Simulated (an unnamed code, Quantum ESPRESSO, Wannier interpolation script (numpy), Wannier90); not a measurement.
**Cd: spin Hall conductivity from Wannier functions**

Wanted: a Wannier model of Cd with spin–orbit coupling and its spin Hall conductivity.

Calculated with the unnamed code; PBE, plane waves, spinors with spin–orbit coupling; Wannier interpolation.

**1. The starting structure**

It takes space group P6_3/mmc (No. 194, hexagonal). The conventional cell has a = 2.979 Å, b = 2.979 Å, c = 5.618 Å, α = 90.00°, β = 90.00°, γ = 120.00°. Nearest to Cd lie 12 Cd at 2.98 to 3.29 Å.

The cell is taken from the Crystallography Open Database. 

**2. The state with spin–orbit coupling**

Without spin–orbit coupling the spin Hall conductivity of a non-magnetic crystal vanishes, so the run uses two-component states. It also sets the energy scale for the windows of the Wannier step. A path through the zone is solved too, as a test for the model.

input.yaml

```yaml
crystal:
  lattice:
    - [2.97887, 0.0, 0.0]
    - [-1.489435, 2.5797770946, 0.0]
    - [0.0, 0.0, 5.61765]
  atoms:
    - { symbol: Cd, position: [0.3333333333, 0.6666666667, 0.25] }
    - { symbol: Cd, position: [0.6666666667, 0.3333333333, 0.75] }
kpoints:
  mp_grid: { grid: [8, 8, 4] }
  band_path:
    path:
      - [0.0, 0.0, 0.0]
      - [0.5, 0.0, 0.0]
      - [0.3333333333, 0.3333333333, 0.0]
      - [0.0, 0.0, 0.0]
      - [0.0, 0.0, 0.5]
      - [0.5, 0.0, 0.5]
    npoints: 15
scf:
  occupations: { method: fermi_dirac, width: 0.05 }
  n_extra_bands: 14
  max_iter: 120
hamiltonian:
  xc: pbe
magnetization:
  noncollinear: true
  spin_orbit: true
output:
  write_bands: true
  eigenvalues: true
checkpoint:
  write: ck
```

On the command line:

```bash
$ dft run input.yaml --threads 2 --pin off --max-ram 6144MiB --backend cpu --events-out ev --progress --plain --runs-dir out
```

Numbers of over 12 decimals in the logs are rounded to 6 here.

Log:

```text
scf.n_extra_bands = 14 over 40 filled bands (N_el = 40.0): the run solves 54 bands
Engine: dft, aarch64-unknown-linux-gnu
Pseudopotentials: kind: paw_fr
Pseudopotential: Cd, paw_fr, valence charge 20, recommended cutoff 420 eV (normal), Cd.paw#standard-fr
Functional definition: PBE
  parameter kappa = 0.804
  parameter beta = 0.066725
  exchange = pbe_x(kappa = kappa, mu = beta*pi^2/3)
  correlation = pbe_c(beta = beta)
non-collinear run that drives no moment, with spin-orbit: no starting moment large enough to seed its density (crystal.atoms[].spin), no starting occupations that ask for one, no magnetisation constraint and no magnetic field, so the semilocal B_xc is pinned to zero
Crystal: 2 atoms, lattice volume = 43.171 Å³
Basis set: ecut = 420 eV, 835 PW (Γ)
Bands: 54, of which v1, the nominal top of the filled ones, is band 40 counted from 1 (39 counted from 0)
Symmetry: 24 space group operations + 24 with time reversal
Magnetic group: BNS 194.264 (UNI 1494), of the structure as read, at distance tolerance 3.5e-5 Å
k-points: 30 of 256
Projection manifold: j_resolved (fully-relativistic pseudo-atomic orbitals)
Non-local potential: Cd, projectors of the file, l = 0: 3, l = 1: 4, l = 2: 4, l = 3: 2
PAW form: soft (Blöchl's): semilocal exchange-correlation on the pseudo side does not see the compensation charge
PAW one-centre angular grid: Cd, 590 points (default); XC on 64 Gauss nodes
Initial density: superposition of atomic densities (chi_scale 0.1, normalization cell)
Initial wavefunctions: pseudopotential atomic-orbital guess
Functional: x = pbe(κ = 0.804, μ = 0.219515), c = pbe(β = 0.066725)
SCF iter   1: F=—  HF=-16514.353782 eV  |F-HF|=—  |Δ(HF+E_count)|=         —  Δρ=2.71e-2  dr2=3.85e-1  dr2_m=0.00e0 (ungated)  ethr=3.10e-3  |M|=0.00e0 ∫|m|=0.00e0 μB  |m|>n=0.0e0 m-floor=0.0e0 τ_xc=0.0e0  β_m=0.30  ⟨swp⟩=7.6  Hψ=3911  notcnv=0  defer=58
preconditioner: auto → Resta (q_TF=auto, 2.694 Å⁻¹)  ε∞=4.3  [insulator: Δε(μ)=0.159 eV  Ē_g=15.343 eV  σ=0.050 eV  W_gap=0.66  n_scr=22 (ndim 8)  ℏωp=27.7 eV  f_vac=0.000  D(μ)=0.50/eV (n_scr^D=2)  ε∞_Penn≈4.3]
spin=Noncollinear: Resta preconditioning applied to the charge; magnetization (m_x, m_y, m_z) channels mix plain (no charge-response kernel on spin).
SCF iter   2: F=—  HF=-16514.286928 eV  |F-HF|=—  |Δ(HF+E_count)|=   6.69e-2  Δρ=1.91e-2  dr2=1.94e-1  dr2_m=0.00e0 (ungated)  ethr=9.62e-4  |M|=0.00e0 ∫|m|=0.00e0 μB  |m|>n=0.0e0 m-floor=0.0e0 τ_xc=0.0e0  β_m=0.65  ⟨swp⟩=2.0  Hψ=1052  notcnv=0  defer=208
SCF iter   3: F=—  HF=-16514.242883 eV  |F-HF|=—  |Δ(HF+E_count)|=   4.40e-2  Δρ=5.37e-3  dr2=6.02e-3  dr2_m=0.00e0 (ungated)  ethr=4.86e-4  |M|=0.00e0 ∫|m|=0.00e0 μB  |m|>n=0.0e0 m-floor=0.0e0 τ_xc=0.0e0  β_m=0.80  ⟨swp⟩=2.0  Hψ=1166  notcnv=0  defer=212
SCF iter   4: F=—  HF=-16514.244033 eV  |F-HF|=—  |Δ(HF+E_count)|=   1.15e-3  Δρ=1.85e-3  dr2=1.78e-3  dr2_m=0.00e0 (ungated)  ethr=1.50e-5  |M|=0.00e0 ∫|m|=0.00e0 μB  |m|>n=0.0e0 m-floor=0.0e0 τ_xc=0.0e0  β_m=0.89  ⟨swp⟩=2.0  Hψ=1583  notcnv=0  defer=214
SCF iter   5: F=—  HF=-16514.243758 eV  |F-HF|=—  |Δ(HF+E_count)|=   2.75e-4  Δρ=4.27e-4  dr2=6.16e-5  dr2_m=0.00e0 (ungated)  ethr=4.46e-6  |M|=0.00e0 ∫|m|=0.00e0 μB  |m|>n=0.0e0 m-floor=0.0e0 τ_xc=0.0e0  β_m=0.95  ⟨swp⟩=2.0  Hψ=1015  notcnv=0  defer=214
SCF iter   6: F=—  HF=-16514.243747 eV  |F-HF|=—  |Δ(HF+E_count)|=   1.04e-5  Δρ=6.96e-5  dr2=1.53e-6  dr2_m=0.00e0 (ungated)  ethr=1.54e-7  |M|=0.00e0 ∫|m|=0.00e0 μB  |m|>n=0.0e0 m-floor=0.0e0 τ_xc=0.0e0  β_m=0.97  ⟨swp⟩=2.1  Hψ=1063  notcnv=0  defer=214
SCF iter   7: F=-16514.243748 eV  HF=-16514.243748 eV  |F-HF|=9.72e-9  |Δ(HF+E_count)|=   1.69e-7  Δρ=1.29e-5  dr2=5.27e-8  dr2_m=0.00e0 (ungated)  ethr=2.50e-10  |M|=0.00e0 ∫|m|=0.00e0 μB  |m|>n=0.0e0 m-floor=0.0e0 τ_xc=0.0e0  ⟨swp⟩=6.7  Hψ=3121  notcnv=0
SCF 1 converged in 7 iterations: F = -16514.243748 eV  dr2 = 5.27e-8
  greatest PAW one-centre occupation: 1.000 electrons in one spin orbital (limit 2), on the Cd atom at site 1 (counted from 0), in its partial waves of l = 0
NSCF: frozen V_eff on 76 k-points
SCF converged after 7 iterations
Magnetization: |M| = 0.0000 μB,  M = (+0.0000, +0.0000, +0.0000) μB
Absolute magnetization: 0.0000 μB (∫|m|)
  site 0: m = (+0.0000, +0.0000, +0.0000) μB, |m| = 0.0000 μB  (R = 1.23 Å)
  site 1: m = (+0.0000, +0.0000, +0.0000) μB, |m| = 0.0000 μB  (R = 1.23 Å)
Free energy (F): -16514.243748 eV
Harris-Foulkes:  -16514.243748 eV  (|F-HF|=9.72e-9)
Internal energy: -16514.238990 eV  (E = F + TS)
E sigma→0 (E₀):  -16514.241369 eV
Entropy (-TS):   -0.004758 eV (-2.379 meV/atom)
Fermi energy:    14.703180 eV
--- Per-component energies (eV) ---
  E_band       = -790.429052
  E_kinetic    = 1010.220485
  E_local      = -5875.100558  (includes V_loc(G=0)·N_el)
  E_nonlocal   = 60.211629
  E_hartree    = 2766.732142
  E_xc         = -354.860915
  E_vxc        = -445.177026  (∫ρ·V_xc dr)
  E_paw        = -8166.809390  (= ΣΔE_a)
  E_vpaw       = -1074.031203  (= ΣTr[D̂ρ^β])
  E_aug_tail   = 0.000029  (compensation charges beyond the density's cutoff)
  E_ewald      = -5954.632409
  E_smearing   = -0.004758  (= −TS)
  E_closure    = -0.000002  (closes the sum)
  Σ components = -16514.243748   (vs F -16514.243748, Δ=0.00e0)
--- Band table (eV; the first three rows and the last of 30) ---
  k-point 0: bands = [... 36 lower, 6.4423, 6.4423, 11.6550, 11.6550, 11.6949, 11.6949, 25.0104, 25.0104, ... 10 higher]
  k-point 1: bands = [... 36 lower, 6.4112, 6.4112, 9.1749, 9.1749, 14.7811, 14.7811, 22.2967, 22.2967, ... 10 higher]
  k-point 2: bands = [... 36 lower, 7.3476, 7.3476, 7.3476, 7.3476, 18.3949, 18.3949, 18.3949, 18.3949, ... 10 higher]
  k-point 29: bands = [... 36 lower, 14.8223, 14.8223, 14.8758, 14.8758, 15.5993, 15.5993, 15.6476, 15.6476, ... 10 higher]
```

The job ended after 16 s (2 threads of Arm Neoverse V1, shared host; peak memory 0.42 GiB).

Read from the output:

* Fermi energy: 14.70 eV

The run, held to time reversal, converged; its Fermi energy lies at 14.70 eV on this program's zero.

**3. The Wannier set**

Hall sums need up to millions of k-points, far too many to solve directly. Wannier functions carry the Hamiltonian from a coarse mesh to any point. States in the frozen window are kept exactly on the mesh, and the wide outer window gives the s and p orbitals states to project on.

Trial orbitals: Cd 5s, Cd 5p and Cd 4d (36 spinor functions). The windows are counted from the Fermi energy of the run before: outer to 32.1 eV above it, frozen to 3.0 eV.

input.yaml, the sections that differ from step 2:

```yaml
kpoints:
  mp_grid: { grid: [8, 8, 4] }
checkpoint:
  read: ck
output:
  wannier:
    kmesh: [5, 5, 3]
    projections:
      - { species: Cd, l: s, shell: 5 }
      - { species: Cd, l: p, shell: 5 }
      - { species: Cd, l: d, shell: 4 }
    seedname: w
    disentanglement: { window: [4.47, 46.79], frozen_window: [4.47, 17.7] }
# crystal, scf, hamiltonian, magnetization: as in step 2
```

Log:

```text
Cd: the file doesn't list 5p, so it is added from the neutral free atom; the dataset's partial waves leave at most 1.4e-2 of an orbital's norm unspanned inside its sphere
[...]
Crystal: 2 atoms, lattice volume = 43.171 Å³
Basis set: ecut = 420 eV, 835 PW (Γ)
Bands: 54, of which v1, the nominal top of the filled ones, is band 40 counted from 1 (39 counted from 0)
Symmetry: 24 space group operations + 24 with time reversal
[...]
k-points: 30 of 256
Projection manifold: j_resolved (fully-relativistic pseudo-atomic orbitals)
[...]
Stability of the state it starts from, as read at its close in the noncollinear treatment: not read negative (Ritz values of 1 − χ₀K, real part plus size of imaginary part, from 0.93 to 1.8, by its mixing steps under the symmetry group of the SCF that read it)
[...]
iter 1 solved again at ethr=2.46e-6 eV; its pass at ethr=3.10e-3 eV (dr2=9.84e-4 eV) is discarded
SCF iter   1: F=—  HF=-16514.243729 eV  |F-HF|=—  |Δ(HF+E_count)|=         —  Δρ=1.29e-5  dr2=5.27e-8  dr2_m=0.00e0 (ungated)  ethr=2.46e-6  |M|=0.00e0 ∫|m|=0.00e0 μB  |m|>n=0.0e0 m-floor=0.0e0 τ_xc=0.0e0  β_m=0.30  ⟨swp⟩=2.8  Hψ=5449  notcnv=0
eigensolver tolerance schedule: the retry pair's looser diagonalisation over-reported the residual by 18673.25 of it (diagonalisation noise at an unbounded share of the residual, at the tolerance the schedule requests for it); recorded, not acted on — ethr = c·dr2/N_el stays at c = 1.0e-1
[...]
SCF iter   2: F=—  HF=-16514.243748 eV  |F-HF|=—  |Δ(HF+E_count)|=   1.85e-5  Δρ=8.04e-6  dr2=2.21e-8  dr2_m=0.00e0 (ungated)  ethr=1.32e-10  |M|=0.00e0 ∫|m|=0.00e0 μB  |m|>n=0.0e0 m-floor=0.0e0 τ_xc=0.0e0  β_m=0.55  ⟨swp⟩=5.6  Hψ=2805  notcnv=0
SCF iter   3: F=-16514.243748 eV  HF=-16514.243748 eV  |F-HF|=1.48e-9  |Δ(HF+E_count)|=   5.67e-9  Δρ=2.47e-6  dr2=2.64e-9  dr2_m=0.00e0 (ungated)  ethr=5.51e-11  |M|=0.00e0 ∫|m|=0.00e0 μB  |m|>n=0.0e0 m-floor=0.0e0 τ_xc=0.0e0  ⟨swp⟩=1.0  Hψ=2114  notcnv=0
SCF 1 converged in 3 iterations: F = -16514.243748 eV  dr2 = 2.64e-9
[...]
NSCF: frozen V_eff on 13 k-points
the Wannier pass solved 13 of the 75 points of its mesh, and has the states at the others by symmetry: states obtained by the crystal's operations at points that were solved too leave a residual of 5.54e-13 eV (read by the count's bands and the next), within 6.67e-6 eV
[...]
SCF converged after 3 iterations
Magnetization: |M| = 0.0000 μB,  M = (+0.0000, +0.0000, +0.0000) μB
Absolute magnetization: 0.0000 μB (∫|m|)
  site 0: m = (+0.0000, +0.0000, +0.0000) μB, |m| = 0.0000 μB  (R = 1.23 Å)
  site 1: m = (+0.0000, +0.0000, +0.0000) μB, |m| = 0.0000 μB  (R = 1.23 Å)
Free energy (F): -16514.243748 eV
[...]
Internal energy: -16514.238990 eV  (E = F + TS)
E sigma→0 (E₀):  -16514.241369 eV
Entropy (-TS):   -0.004757 eV (-2.379 meV/atom)
Fermi energy:    14.703190 eV
[...]
--- Band table (eV; the first three rows and the last of 30) ---
  k-point 0: bands = [... 36 lower, 6.4425, 6.4425, 11.6550, 11.6550, 11.6949, 11.6949, 25.0104, 25.0104, ... 10 higher]
  k-point 1: bands = [... 36 lower, 6.4113, 6.4113, 9.1749, 9.1749, 14.7811, 14.7811, 22.2967, 22.2967, ... 10 higher]
  k-point 2: bands = [... 36 lower, 7.3476, 7.3476, 7.3476, 7.3476, 18.3949, 18.3949, 18.3949, 18.3949, ... 10 higher]
  k-point 29: bands = [... 36 lower, 14.8223, 14.8223, 14.8759, 14.8759, 15.5993, 15.5993, 15.6476, 15.6476, ... 10 higher]
```

It took 35 s on 2 threads; peak memory 0.72 GiB.

The run wrote the overlaps, projections and energies for the next step.

**4. Interpolation on dense meshes**

Now the model is summed over the zone. Several meshes show the convergence; the finer ones use the symmetry of the state to skip equivalent points.

A script picks the subspace from the projections, lowers the spread by a short descent, and takes spin and orbital operators from the orthonormalised projections. Pairs of states closer than 0.02 eV are damped in the spin and orbital sums (the key broadening serves the optics alone). Meshes are rounded to multiples of the Wannier mesh, and the results are averaged over the point group, which imposes its zeros and equalities. The tops of the windows are set anew from the energies on the Wannier mesh. 

berry.in

```
seed = w
model = projections
fermi_energy = 14.70318
temperature = 300
threads = 2
electrons = 24
meshes = 25 25 15  50 50 30  75 75 45
reduce_mesh = true
outer_window = 4.47 44.36
frozen_window = 4.47 17.70
subspace_iterations = 15
spread_steps = 150
start = atomic
broadening = 0.2
bands_file = bands.tsv
path = 0 0 0  0.5 0 0  0.33333333 0.33333333 0  0 0 0  0 0 0.5  0.5 0 0.5
check_window = 1.5
```

On the command line:

```bash
$ python berry.py berry.in
```

Log:

```text
Wannier interpolation of Berry-phase quantities

 bands 92, functions 36, k-points 75 (5 5 3), neighbours 8
 states in the outer window: 64 to 74; frozen: 24 to 28
 subspace: Omega_I = 27.2709 A^2 after 15 iterations; least singular value of the projections 1.54e-01; spread descent 150 steps; share on the trial orbitals 0.9933
 total spread 35.3562 A^2
   n      centre (A)                     spread (A^2)
   1   -0.2503    2.1400    1.8547     1.1999
   2   -0.2231    2.1451    1.8688     1.2039
   3    1.7264    0.4361    3.7538     1.1996
   4    1.0605    0.4405    3.8426     1.2595
   5   -0.1411    2.1628    0.9125     1.2034
   6   -0.1914    2.1558    0.9321     1.2061
[...]
sums are averaged over 48 operations of the point group (24 with time reversal)
 Fermi level of the model for 24 electrons at 300 K: 14.7010 eV (-2 meV from the typed one)

 bands on the path within 1.5 eV of the Fermi level: miss against the run's own, r.m.s. 129.8 meV, largest 402 meV (224 levels)
 model ready after 27 s

 anomalous Hall conductivity at the Fermi level (S/cm)
   mesh            T = 0: yz          zx          xy    |  T: yz          zx          xy       seconds   points summed
   25   25   15          0.0         0.0         0.0  |         0.0         0.0         0.0      13.8      9375
   50   50   30          0.0         0.0         0.0  |         0.0         0.0         0.0       9.2      6300
   75   75   45          0.0         0.0         0.0  |         0.0         0.0         0.0      23.7     16200
 mesh 25 25 15: spin Hall z:xy x:yz y:zx     -68.9       0.7       6.5; orbital    -531.6     395.0   -1408.9; Nernst   0.000   0.000   0.000
 mesh 50 50 30: spin Hall z:xy x:yz y:zx     -94.3      -6.8      -5.3; orbital    -390.5     403.0   -1435.9; Nernst   0.000   0.000   0.000
 mesh 75 75 45: spin Hall z:xy x:yz y:zx     -80.7      -7.4       4.9; orbital    -239.9     399.5   -1485.5; Nernst   0.000   0.000   0.000
 largest part removed by the averaging on the shifted mesh 25 25 15 (noise of model and mesh): ahc 8, shc 29, ohc 43

 at the Fermi level, T = 300 K: states below 24.000, density of states 0.452 /eV a cell
[...]
plasma energies xx yy zz (eV):    8.021    8.021    8.802
[...]
spin Hall conductivity ((hbar/e) S/cm); rows current, columns field
   x         0.0        0.0        0.0
             0.0        0.0       -7.4
             0.0       -4.9        0.0
   y         0.0        0.0        7.4
             0.0        0.0        0.0
             4.9        0.0        0.0
   z         0.0      -80.7        0.0
            80.7        0.0        0.0
             0.0        0.0        0.0
 orbital (atom-centred) Hall conductivity ((hbar/e) S/cm); rows current, columns field
   x         0.0        0.0        0.0
             0.0        0.0      399.5
             0.0     1485.5        0.0
   y         0.0        0.0     -399.5
             0.0        0.0        0.0
         -1485.5        0.0        0.0
   z         0.0     -239.9        0.0
           239.9        0.0        0.0
             0.0        0.0        0.0
[...]
done after 74 s
```

Wall time 74 s (2 threads); peak memory 0.43 GiB.

The model misses the run's bands near the Fermi energy by more than 50 meV r.m.s. or 400 meV, so its sums are not taken as properties.

Read from the output:

- least singular value of the projections: 0.1544
- miss along the path near the Fermi energy, r.m.s.: 0.1298 eV
- miss along the path near the Fermi energy, largest: 0.4023 eV

[end of part 1 of 2]

[Logs and program files are shortened in this print: banners, set-up blocks, solver, clock and traceback lines can be left out without a mark of their own.]

[Logs are printed without paths, hosts, clocks, repeated set-up lines and the standing remarks that a program may print on its own settings, such as how far it seeks lower states.]

[Hosts, paths, dates, database ids (printed as entryN), source tags and the programs' standing remarks are cut or masked in the printed files.]

[Where a cell is said to come from a database of computed structures, the database is the Materials Project.]

[Lattice constants of own cells that a recipe calls measured were typed without a cited source.]

[This study's Quantum ESPRESSO runs used version 7.5.]
